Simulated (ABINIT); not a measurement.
## Quasiparticle gap of CsI (Pm-3m) in ABINIT

Aim: the G0W0 gap of CsI (Pm-3m) on LDA, step by step.

Method: LDA and many-body steps on it, plane waves, in ABINIT 10.8.3.

## Step 1: Set-up

The structure is cubic, space group Pm-3m (No. 221). The conventional cell has a = 4.567 Å, b = 4.567 Å, c = 4.567 Å, α = 90.00°, β = 90.00°, γ = 90.00°. Nearest to Cs lie 8 I at 3.95 Å. I has 8 Cs at 3.95 Å nearest. Farther neighbours and most contacts between anions are not listed.

As a file:

```cif
data_structure
_symmetry_space_group_name_H-M 'P 1'
_symmetry_Int_Tables_number 1
_cell_length_a 4.5667
_cell_length_b 4.5667
_cell_length_c 4.5667
_cell_angle_alpha 90.000
_cell_angle_beta 90.000
_cell_angle_gamma 90.000
_cell_volume 95.24
loop_
_atom_site_label
_atom_site_type_symbol
_atom_site_fract_x
_atom_site_fract_y
_atom_site_fract_z
_atom_site_occupancy
Cs1 Cs 0.00000 0.00000 0.00000 1
I2 I 0.50000 0.50000 0.50000 1
```

The cell and positions come from the Crystallography Open Database and are kept as given unless a step says otherwise. Spin-orbit coupling is left out unless a step names it.

## Step 2: Ground state

This step: ABINIT 10.8.3; DFT, LDA, plane waves, norm-conserving pseudopotentials.

The ground-state density comes first.

run.abi reads:

```
acell 3*1.0 Angstrom
rprim 
  4.566700000000 0.000000000000 0.000000000000
  0.000000000000 4.566700000000 0.000000000000
  0.000000000000 0.000000000000 4.566700000000
ntypat 2
znucl 55 53
natom 2
typat 1 2
xred 
  0.000000000000 0.000000000000 0.000000000000
  0.500000000000 0.500000000000 0.500000000000
pp_dirpath "pseudos"
pseudos "Cs.upf, I.upf"
ecut 31
ngkpt 4 4 4
nshiftk 1
shiftk 0 0 0
kptopt 1
chksymbreak 0
nband 13
occopt 1
tolvrs 1e-10
nstep 60
prtwf 0
optforces 0
optstress 0
indata_prefix "in"
outdata_prefix "out"
tmpdata_prefix "tmp"
```

Started as:

```bash
> OMP_NUM_THREADS=1 mpirun -n 4 abinit run.abi > log
```

Numbers of over 12 decimals in the logs are rounded to 6 here.

What it wrote:

```text
.Version 10.8.3 of ABINIT. v10.8.2 released Aug 2026.

 Symmetries : space group Pm -3 m (#221); Bravais cP (primitive cubic)
================================================================================
 Values of the parameters that define the memory need of the present run
     intxc =       0    ionmov =       0      iscf =       7    lmnmax =       8
     lnmax =       8     mgfft =      45  mpssoang =       4    mqgrid =    3001
     natom =       2  nloc_mem =       1    nspden =       1   nspinor =       1
    nsppol =       1      nsym =      48    n1xccc =    2501    ntypat =       2
    occopt =       1   xclevel =       1
-    mband =          13        mffmem =           1         mkmem =           3
       mpw =        5320          nfft =       91125          nkpt =          10
================================================================================
  Rough estimation (10% accuracy) of disk space for files :
================================================================================

--------------------------------------------------------------------------------
------------- Echo of variables that govern the present computation ------------
--------------------------------------------------------------------------------
 -outvars: echo values of preprocessed input variables --------
            acell      1.8897261259E+00  1.8897261259E+00  1.8897261259E+00 Bohr

      chksymbreak           0
             ecut      3.10000000E+01 Hartree
-          fftalg         312

              ixc       -1012
              kpt      0.00000000E+00  0.00000000E+00  0.00000000E+00
                       2.50000000E-01  0.00000000E+00  0.00000000E+00
                       5.00000000E-01  0.00000000E+00  0.00000000E+00
                       2.50000000E-01  2.50000000E-01  0.00000000E+00
                       5.00000000E-01  2.50000000E-01  0.00000000E+00
                       5.00000000E-01  5.00000000E-01  0.00000000E+00
                       2.50000000E-01  2.50000000E-01  2.50000000E-01
                       5.00000000E-01  2.50000000E-01  2.50000000E-01
                       5.00000000E-01  5.00000000E-01  2.50000000E-01
                       5.00000000E-01  5.00000000E-01  5.00000000E-01
         kptrlatt        4    0    0      0    4    0      0    0    4
          kptrlen      3.45192492E+01
P           mkmem           3
            natom           2
            nband          13
            ngfft          45      45      45
             nkpt          10
            nstep          60
             nsym          48
           ntypat           2
              occ      2.000000  2.000000  2.000000  2.000000  2.000000  2.000000
                       2.000000  2.000000  0.000000  0.000000  0.000000  0.000000
                       0.000000
        optforces           0
        optstress           0
            prtwf           0
            rprim      4.5667000000E+00  0.0000000000E+00  0.0000000000E+00
                       0.0000000000E+00  4.5667000000E+00  0.0000000000E+00
[...]
spgroup         221

           tolvrs      1.00000000E-10

             xred      0.0000000000E+00  0.0000000000E+00  0.0000000000E+00
[...]
znucl       55.00000   53.00000

================================================================================

 chkinp: Checking input parameters for consistency.

================================================================================
== DATASET  1 ==================================================================
-   mpi_nproc: 4, omp_nthreads: 1 (-1 if OMP is not activated)

--- !DatasetInfo
iteration_state: {dtset: 1, }
dimensions: {natom: 2, nkpt: 10, mband: 13, nsppol: 1, nspinor: 1, nspden: 1, mpw: 5320, }
cutoff_energies: {ecut:  31.0, pawecutdg:  -1.0, }
electrons: {nelect:   1.60000000E+01, charge:   0.00000000E+00, occopt:   1.00000000E+00, tsmear:   1.00000000E-02, }

 Real(R)+Recip(G) space primitive vectors, cartesian coordinates (Bohr,Bohr^-1):
 R(1)=  8.6298123  0.0000000  0.0000000  G(1)=  0.1158774  0.0000000  0.0000000
 R(2)=  0.0000000  8.6298123  0.0000000  G(2)=  0.0000000  0.1158774  0.0000000
 R(3)=  0.0000000  0.0000000  8.6298123  G(3)=  0.0000000  0.0000000  0.1158774
 Unit cell volume ucvol=  6.4269371E+02 bohr^3
 Angles (23,13,12)=  9.00000000E+01  9.00000000E+01  9.00000000E+01 degrees

 getcut: wavevector=  0.0000  0.0000  0.0000  ngfft=  45  45  45
         ecut(hartree)=     31.000   => boxcut(ratio)=   2.03425

--- Pseudopotential description ------------------------------------------------
- Cs Generated using ONCVPSP code by D. R. Hamann
- 55.00000   9.00000  201201                  znucl, zion, pspdat
12 -1012 3 -1 2328                            pspcod,pspxc,lmax,lloc,mmax
     nproj     2     2     2     2
  pspatm : epsatm=   21.68725381
         --- l  ekb(1:nproj) -->
[...]
pspatm: atomic psp has been read  and splines computed

- I Generated using ONCVPSP code by D. R. Hamann
- 53.00000   7.00000  180309                  znucl, zion, pspdat
12 -1012 2 -1 1182                            pspcod,pspxc,lmax,lloc,mmax
     nproj     2     2     2     0
  pspatm : epsatm=   17.18700033
         --- l  ekb(1:nproj) -->
[...]
2    4.094654    0.714134
 pspatm: atomic psp has been read  and splines computed

   6.21988066E+02                                ecore*ucvol(ha*bohr**3)
--------------------------------------------------------------------------------

_setup2: Arith. and geom. avg. npw (full set) are    5296.047    5296.008

================================================================================

--- !BeginCycle
iteration_state: {dtset: 1, }
solver: {iscf: 7, nstep: 60, nline: 4, wfoptalg: 0, }
tolerances: {tolvrs: 1.00E-10, }

     iter   Etot(hartree)      deltaE(h)  residm     vres2
 ETOT  1  -36.551302965490    -3.655E+01 1.536E-02 6.639E+01
 ETOT  2  -36.567811137688    -1.651E-02 1.413E-03 1.973E+00
 ETOT  3  -36.567904968200    -9.383E-05 6.802E-04 3.553E-01
 ETOT  4  -36.567923930794    -1.896E-05 2.493E-04 6.054E-03
 ETOT  5  -36.567924363243    -4.324E-07 1.382E-04 2.723E-05
 ETOT  6  -36.567924381809    -1.857E-08 6.628E-05 3.921E-07
 ETOT  7  -36.567924383322    -1.513E-09 2.705E-05 4.312E-08
 ETOT  8  -36.567924383469    -1.465E-10 2.088E-05 4.111E-10
 ETOT  9  -36.567924383484    -1.527E-11 5.351E-06 1.646E-10
 ETOT 10  -36.567924383486    -2.103E-12 7.317E-06 4.527E-12

 At SCF step   10       vres2   =  4.53E-12 < tolvrs=  1.00E-10 =>converged.

--- !ResultsGS
iteration_state: {dtset: 1, }
comment   : Summary of ground state results
lattice_vectors:
- [  8.6298123,   0.0000000,   0.0000000, ]
- [  0.0000000,   8.6298123,   0.0000000, ]
- [  0.0000000,   0.0000000,   8.6298123, ]
lattice_lengths: [   8.62981,    8.62981,    8.62981, ]
lattice_angles: [ 90.000,  90.000,  90.000, ] # degrees, (23, 13, 12)
lattice_volume:   6.4269371E+02
convergence: {deltae: -2.103E-12, res2:  4.527E-12, residm:  7.317E-06, diffor:  0.000E+00, }
etotal    :  -3.65679244E+01
entropy   :   0.00000000E+00
fermie    :   4.48929703E-02
cartesian_stress_tensor: null
pressure_GPa: null
xred      :
- [  0.0000E+00,   0.0000E+00,   0.0000E+00, Cs]
- [  5.0000E-01,   5.0000E-01,   5.0000E-01,  I]
cartesian_forces: null
force_length_stats: {min: null, max: null, mean: null, }

 Integrated electronic density in atomic spheres:
 ------------------------------------------------
 Atom  Sphere_radius  Integrated_density
    1        2.00000          4.46365716
    2        2.00000          2.91001893
================================================================================

 ----iterations are completed or convergence reached----

 Mean square residual over all n,k,spin=   77.325E-09; max=  73.166E-07
 reduced coordinates (array xred) for    2 atoms
       0.000000000000      0.000000000000      0.000000000000
       0.500000000000      0.500000000000      0.500000000000
 rms dE/dt=  0.0000E+00; max dE/dt=  0.0000E+00; dE/dt below (all hartree)
    1       0.000000000000      0.000000000000      0.000000000000
    2       0.000000000000      0.000000000000      0.000000000000

 cartesian coordinates (angstrom) at end:
    1      0.000000     0.000000     0.000000
    2      2.283350     2.283350     2.283350
 length scales=  1.889726125908  1.889726125908  1.889726125908 bohr
              =  1.000000000000  1.000000000000  1.000000000000 angstroms
 prteigrs : about to open file out_EIG
 Fermi (or HOMO) energy (hartree) =   0.04489   Average Vxc (hartree)=  -0.30224
 Eigenvalues (hartree) for nkpt=  10  k points:
 kpt#   1, nband= 13, wtk=  0.01563, kpt=  0.0000  0.0000  0.0000 (reduced coord)
  -0.70512   -0.35072   -0.21357   -0.21357   -0.21357    0.04165    0.04165    0.04165
   0.17439    0.19144    0.19144    0.32851    0.32851
 prteigrs : prtvol=0 or 1, do not print more k-points.

--- !EnergyTerms
iteration_state     : {dtset: 1, }
comment             : Components of total free energy in Hartree
kinetic             :  8.32094498318292E+00
hartree             :  4.03842975830660E+00
xc                  : -1.08595250136656E+01
Ewald energy        : -2.72249608835930E+01
psp_core            :  9.67783030749787E-01
local_psp           : -1.72078403199149E+01
non_local_psp       :  5.39724406144811E+00
total_energy        : -3.65679243834861E+01
total_energy_eV     : -9.95063914612867E+02
band_energy         : -3.29455891553806E+00

== END DATASET(S) ==============================================================
================================================================================

 -outvars: echo values of variables after computation  --------
           etotal     -3.6567924383E+01
            nband          13
             nkpt          10
          spgroup         221
 [... the other variables as echoed above ...]

 Calculation completed.
```

Wall time 8.3 s (4 MPI ranks of Arm Neoverse V2, shared host); peak memory 0.32 GiB; 33 s of CPU time.

Numbers from this step:

- total energy: -995.0639 eV
- gap: 3.524 eV
- k of the valence top: 0.5, 0.5, 0
- k of the conduction bottom: 0, 0, 0
- least direct gap: 3.612 eV

The gap is indirect, with the least direct gap 0.09 eV higher.

## Step 3: Bands along the symmetry lines

The cheap functional maps the bands first; the places of the edges decide which points the dearer methods must see.

run.abi reads:

```
acell 3*1.0 Angstrom
rprim 
  4.566700000000 0.000000000000 0.000000000000
  0.000000000000 4.566700000000 0.000000000000
  0.000000000000 0.000000000000 4.566700000000
ntypat 2
znucl 55 53
natom 2
typat 1 2
xred 
  0.000000000000 0.000000000000 0.000000000000
  0.500000000000 0.500000000000 0.500000000000
pp_dirpath "pseudos"
pseudos "Cs.upf, I.upf"
ecut 31
iscf -2
irdden 1
kptopt 0
nkpt 50
kpt 
  0.00000000 0.00000000 0.00000000
  0.00000000 0.06250000 0.00000000
  0.00000000 0.12500000 0.00000000
  0.00000000 0.18750000 0.00000000
  0.00000000 0.25000000 0.00000000
  0.00000000 0.31250000 0.00000000
  0.00000000 0.37500000 0.00000000
  0.00000000 0.43750000 0.00000000
  0.00000000 0.50000000 0.00000000
  0.06250000 0.50000000 0.00000000
  0.12500000 0.50000000 0.00000000
  0.18750000 0.50000000 0.00000000
  0.25000000 0.50000000 0.00000000
  0.31250000 0.50000000 0.00000000
  0.37500000 0.50000000 0.00000000
  0.43750000 0.50000000 0.00000000
  0.50000000 0.50000000 0.00000000
  0.43750000 0.43750000 0.00000000
  0.37500000 0.37500000 0.00000000
  0.31250000 0.31250000 0.00000000
  0.25000000 0.25000000 0.00000000
  0.18750000 0.18750000 0.00000000
  0.12500000 0.12500000 0.00000000
  0.06250000 0.06250000 0.00000000
  0.00000000 0.00000000 0.00000000
  0.06250000 0.06250000 0.06250000
  0.12500000 0.12500000 0.12500000
  0.18750000 0.18750000 0.18750000
  0.25000000 0.25000000 0.25000000
  0.31250000 0.31250000 0.31250000
  0.37500000 0.37500000 0.37500000
  0.43750000 0.43750000 0.43750000
  0.50000000 0.50000000 0.50000000
  0.43750000 0.50000000 0.43750000
  0.37500000 0.50000000 0.37500000
  0.31250000 0.50000000 0.31250000
  0.25000000 0.50000000 0.25000000
  0.18750000 0.50000000 0.18750000
  0.12500000 0.50000000 0.12500000
  0.06250000 0.50000000 0.06250000
  0.00000000 0.50000000 0.00000000
  0.50000000 0.50000000 0.50000000
  0.50000000 0.50000000 0.43750000
  0.50000000 0.50000000 0.37500000
  0.50000000 0.50000000 0.31250000
  0.50000000 0.50000000 0.25000000
  0.50000000 0.50000000 0.18750000
  0.50000000 0.50000000 0.12500000
  0.50000000 0.50000000 0.06250000
  0.50000000 0.50000000 0.00000000
istwfk *1
nband 15
nbdbuf 2
tolwfr 1e-08
nstep 40
prtwf 0
prtvol 0
indata_prefix "in"
outdata_prefix "out"
tmpdata_prefix "tmp"
```

What it wrote:

```text
.Version 10.8.3 of ABINIT. v10.8.2 released Aug 2026.

 Symmetries : space group Pm -3 m (#221); Bravais cP (primitive cubic)
[... echo of the input left out ...]
== DATASET  1 ==================================================================
-   mpi_nproc: 4, omp_nthreads: 1 (-1 if OMP is not activated)

--- !DatasetInfo
iteration_state: {dtset: 1, }
dimensions: {natom: 2, nkpt: 50, mband: 15, nsppol: 1, nspinor: 1, nspden: 1, mpw: 5400, }
cutoff_energies: {ecut:  31.0, pawecutdg:  -1.0, }
electrons: {nelect:   1.60000000E+01, charge:   0.00000000E+00, occopt:   1.00000000E+00, tsmear:   1.00000000E-02, }

 Real(R)+Recip(G) space primitive vectors, cartesian coordinates (Bohr,Bohr^-1):
 R(1)=  8.6298123  0.0000000  0.0000000  G(1)=  0.1158774  0.0000000  0.0000000
 R(2)=  0.0000000  8.6298123  0.0000000  G(2)=  0.0000000  0.1158774  0.0000000
 R(3)=  0.0000000  0.0000000  8.6298123  G(3)=  0.0000000  0.0000000  0.1158774
 Unit cell volume ucvol=  6.4269371E+02 bohr^3
 Angles (23,13,12)=  9.00000000E+01  9.00000000E+01  9.00000000E+01 degrees

 getcut: wavevector=  0.0000  0.0000  0.0000  ngfft=  45  45  45
         ecut(hartree)=     31.000   => boxcut(ratio)=   2.03425

--- Pseudopotential description ------------------------------------------------
- Cs Generated using ONCVPSP code by D. R. Hamann
- 55.00000   9.00000  201201                  znucl, zion, pspdat
12 -1012 3 -1 2328                            pspcod,pspxc,lmax,lloc,mmax
     nproj     2     2     2     2
  pspatm : epsatm=   21.68725381
         --- l  ekb(1:nproj) -->
             0    6.247599    0.778427
             1    6.343167    0.797067
             2    3.778962    0.917083
[...]
pspatm: atomic psp has been read  and splines computed

- I Generated using ONCVPSP code by D. R. Hamann
- 53.00000   7.00000  180309                  znucl, zion, pspdat
12 -1012 2 -1 1182                            pspcod,pspxc,lmax,lloc,mmax
     nproj     2     2     2     0
  pspatm : epsatm=   17.18700033
         --- l  ekb(1:nproj) -->
[...]
pspatm: atomic psp has been read  and splines computed

--------------------------------------------------------------------------------

================================================================================
 prteigrs : about to open file out_EIG
 Non-SCF case, kpt    1 (  0.00000  0.00000  0.00000), residuals and eigenvalues=
  7.41E-09  7.78E-09  3.68E-09  5.34E-09  4.90E-09  3.58E-09  5.44E-09  8.18E-09
  5.53E-09  3.30E-09  9.59E-09  8.47E-09  9.68E-09  2.54E-08  2.38E-06
 -7.0512E-01 -3.5072E-01 -2.1357E-01 -2.1357E-01 -2.1357E-01  4.1655E-02
  4.1655E-02  4.1655E-02  1.7439E-01  1.9144E-01  1.9144E-01  3.2851E-01
[...]
Non-SCF case, kpt    2 (  0.00000  0.06250  0.00000), residuals and eigenvalues=
  9.01E-09  8.62E-09  8.49E-09  2.23E-09  7.77E-09  8.88E-09  7.24E-09  8.80E-09
[...]
9.92E-09  8.27E-09  4.15E-09  4.05E-09  8.19E-09  8.80E-09  7.61E-09  7.28E-09
  7.53E-09  4.63E-09  5.06E-09  8.04E-09  7.55E-09  9.18E-09  3.04E-08
[...]
Non-SCF case, kpt   49 (  0.50000  0.50000  0.06250), residuals and eigenvalues=
[...]
Non-SCF case, kpt   50 (  0.50000  0.50000  0.00000), residuals and eigenvalues=
[...]
-7.0335E-01 -3.4451E-01 -2.2774E-01 -2.2774E-01 -2.0957E-01  1.2860E-02
  1.2860E-02  4.4893E-02  1.9197E-01  2.1882E-01  2.6505E-01  2.6505E-01
[...]
--- !ResultsGS
iteration_state: {dtset: 1, }
comment   : Summary of ground state results
lattice_vectors:
- [  8.6298123,   0.0000000,   0.0000000, ]
- [  0.0000000,   8.6298123,   0.0000000, ]
- [  0.0000000,   0.0000000,   8.6298123, ]
lattice_lengths: [   8.62981,    8.62981,    8.62981, ]
lattice_angles: [ 90.000,  90.000,  90.000, ] # degrees, (23, 13, 12)
lattice_volume:   6.4269371E+02
convergence: {deltae:  0.000E+00, res2:  0.000E+00, residm:  9.965E-09, diffor:  0.000E+00, }
etotal    :  -3.65679244E+01
entropy   :   0.00000000E+00
fermie    :   4.48929703E-02
cartesian_stress_tensor: null
pressure_GPa: null
xred      :
- [  0.0000E+00,   0.0000E+00,   0.0000E+00, Cs]
- [  5.0000E-01,   5.0000E-01,   5.0000E-01,  I]
cartesian_forces: null
force_length_stats: {min: null, max: null, mean: null, }

 Integrated electronic density in atomic spheres:
 ------------------------------------------------
 Atom  Sphere_radius  Integrated_density
[...]
================================================================================

 ----iterations are completed or convergence reached----

 Mean square residual over all n,k,spin=   71.830E-10; max=  99.650E-10
 reduced coordinates (array xred) for    2 atoms
       0.000000000000      0.000000000000      0.000000000000
       0.500000000000      0.500000000000      0.500000000000

 cartesian coordinates (angstrom) at end:
    1      0.000000     0.000000     0.000000
    2      2.283350     2.283350     2.283350
 length scales=  1.889726125908  1.889726125908  1.889726125908 bohr
              =  1.000000000000  1.000000000000  1.000000000000 angstroms
 prteigrs : about to open file out_EIG
 Eigenvalues (hartree) for nkpt=  50  k points:
 kpt#   1, nband= 15, wtk=  1.00000, kpt=  0.0000  0.0000  0.0000 (reduced coord)
[...]
kpt#   2, nband= 15, wtk=  1.00000, kpt=  0.0000  0.0625  0.0000 (reduced coord)
[...]
kpt#   3, nband= 15, wtk=  1.00000, kpt=  0.0000  0.1250  0.0000 (reduced coord)
[...]
kpt#  49, nband= 15, wtk=  1.00000, kpt=  0.5000  0.5000  0.0625 (reduced coord)
  -0.70332   -0.34437   -0.22758   -0.22758   -0.21013    0.01218    0.01218    0.04228
   0.19475    0.22325    0.26572    0.26572    0.38597    0.38598    0.39419
 kpt#  50, nband= 15, wtk=  1.00000, kpt=  0.5000  0.5000  0.0000 (reduced coord)
  -0.70335   -0.34451   -0.22774   -0.22774   -0.20957    0.01286    0.01286    0.04489
   0.19197    0.21882    0.26505    0.26505    0.38700    0.38729    0.39435

== END DATASET(S) ==============================================================
================================================================================

 -outvars: echo values of variables after computation  --------
            nband          15
             nkpt          50
          spgroup         221
 [... the other variables as echoed above ...]

 Calculation completed.
```

It took 21 s on 4 MPI ranks; peak memory 0.33 GiB; 84 s of CPU time.

This step gave:

| Item | Value |
| --- | --- |
| gap | 3.524 eV |
| k of the valence top | 0.5, 0.5, 0 |
| k of the conduction bottom | 0, 0, 0 |
| least direct gap | 3.612 eV |

The gap is 3.524 eV, as in the run before at this level.

Electronic bands along the path, in eV, zero at the top of the highest filled band; v1 is the highest filled band, c1 the lowest empty one:

```
    point     v4     v3     v2     v1    c1    c2    c3    c4
        Γ  -7.03  -0.09  -0.09  -0.09  3.52  3.99  3.99  7.72
  halfway  -7.00  -0.98  -0.17  -0.17  4.35  4.70  5.24  7.57
        X  -6.97  -1.62  -0.25  -0.25  5.01  6.23  6.50  6.58
  halfway  -6.95  -1.25  -0.60  -0.13  4.73  5.33  6.67  6.70
        M  -6.92  -0.87  -0.87   0.00  4.00  4.73  5.99  5.99
  halfway  -6.97  -0.99  -0.56  -0.15  4.80  4.99  5.89  6.65
        Γ  -7.03  -0.09  -0.09  -0.09  3.52  3.99  3.99  7.72
  halfway  -7.10  -0.75  -0.71  -0.71  5.79  5.79  5.93  6.12
        R  -7.30  -1.34  -1.34  -1.34  6.96  6.96  6.96  7.75
  halfway  -7.14  -1.16  -0.86  -0.49  5.29  5.67  5.77  7.22
        X  -6.97  -1.62  -0.25  -0.25  5.01  6.23  6.50  6.58
jump to R  -7.30  -1.34  -1.34  -1.34  6.96  6.96  6.96  7.75
  halfway  -7.12  -1.11  -1.11  -0.77  5.13  6.22  6.29  6.29
        M  -6.92  -0.87  -0.87   0.00  4.00  4.73  5.99  5.99
```

(Continued in part 2 of 2.)

[Paths, hosts, dates, memory and timing lines, banners, echoed tables and standing remarks are left out of the program output.]

[Logs are printed without paths, hosts, clocks, repeated set-up lines and the standing remarks that a program may print on its own settings, such as how far it seeks lower states.]

[Runs of the session that timed out or met a known fault of the program may be left out.]

[Hosts, paths, dates, database ids (printed as entryN), source tags and the programs' standing remarks are cut or masked in the printed files.]

[G0W0 gaps are taken among the corrected bands and points alone; a level outside them can change the order at an edge.]

[Where the unnamed code stands beside ABINIT at settings called matched, ABINIT's density can come from a denser mesh and the files from another edition; pairs whose starting gaps differed by over 0.03 eV were left out, so agreement reads better than it is.]
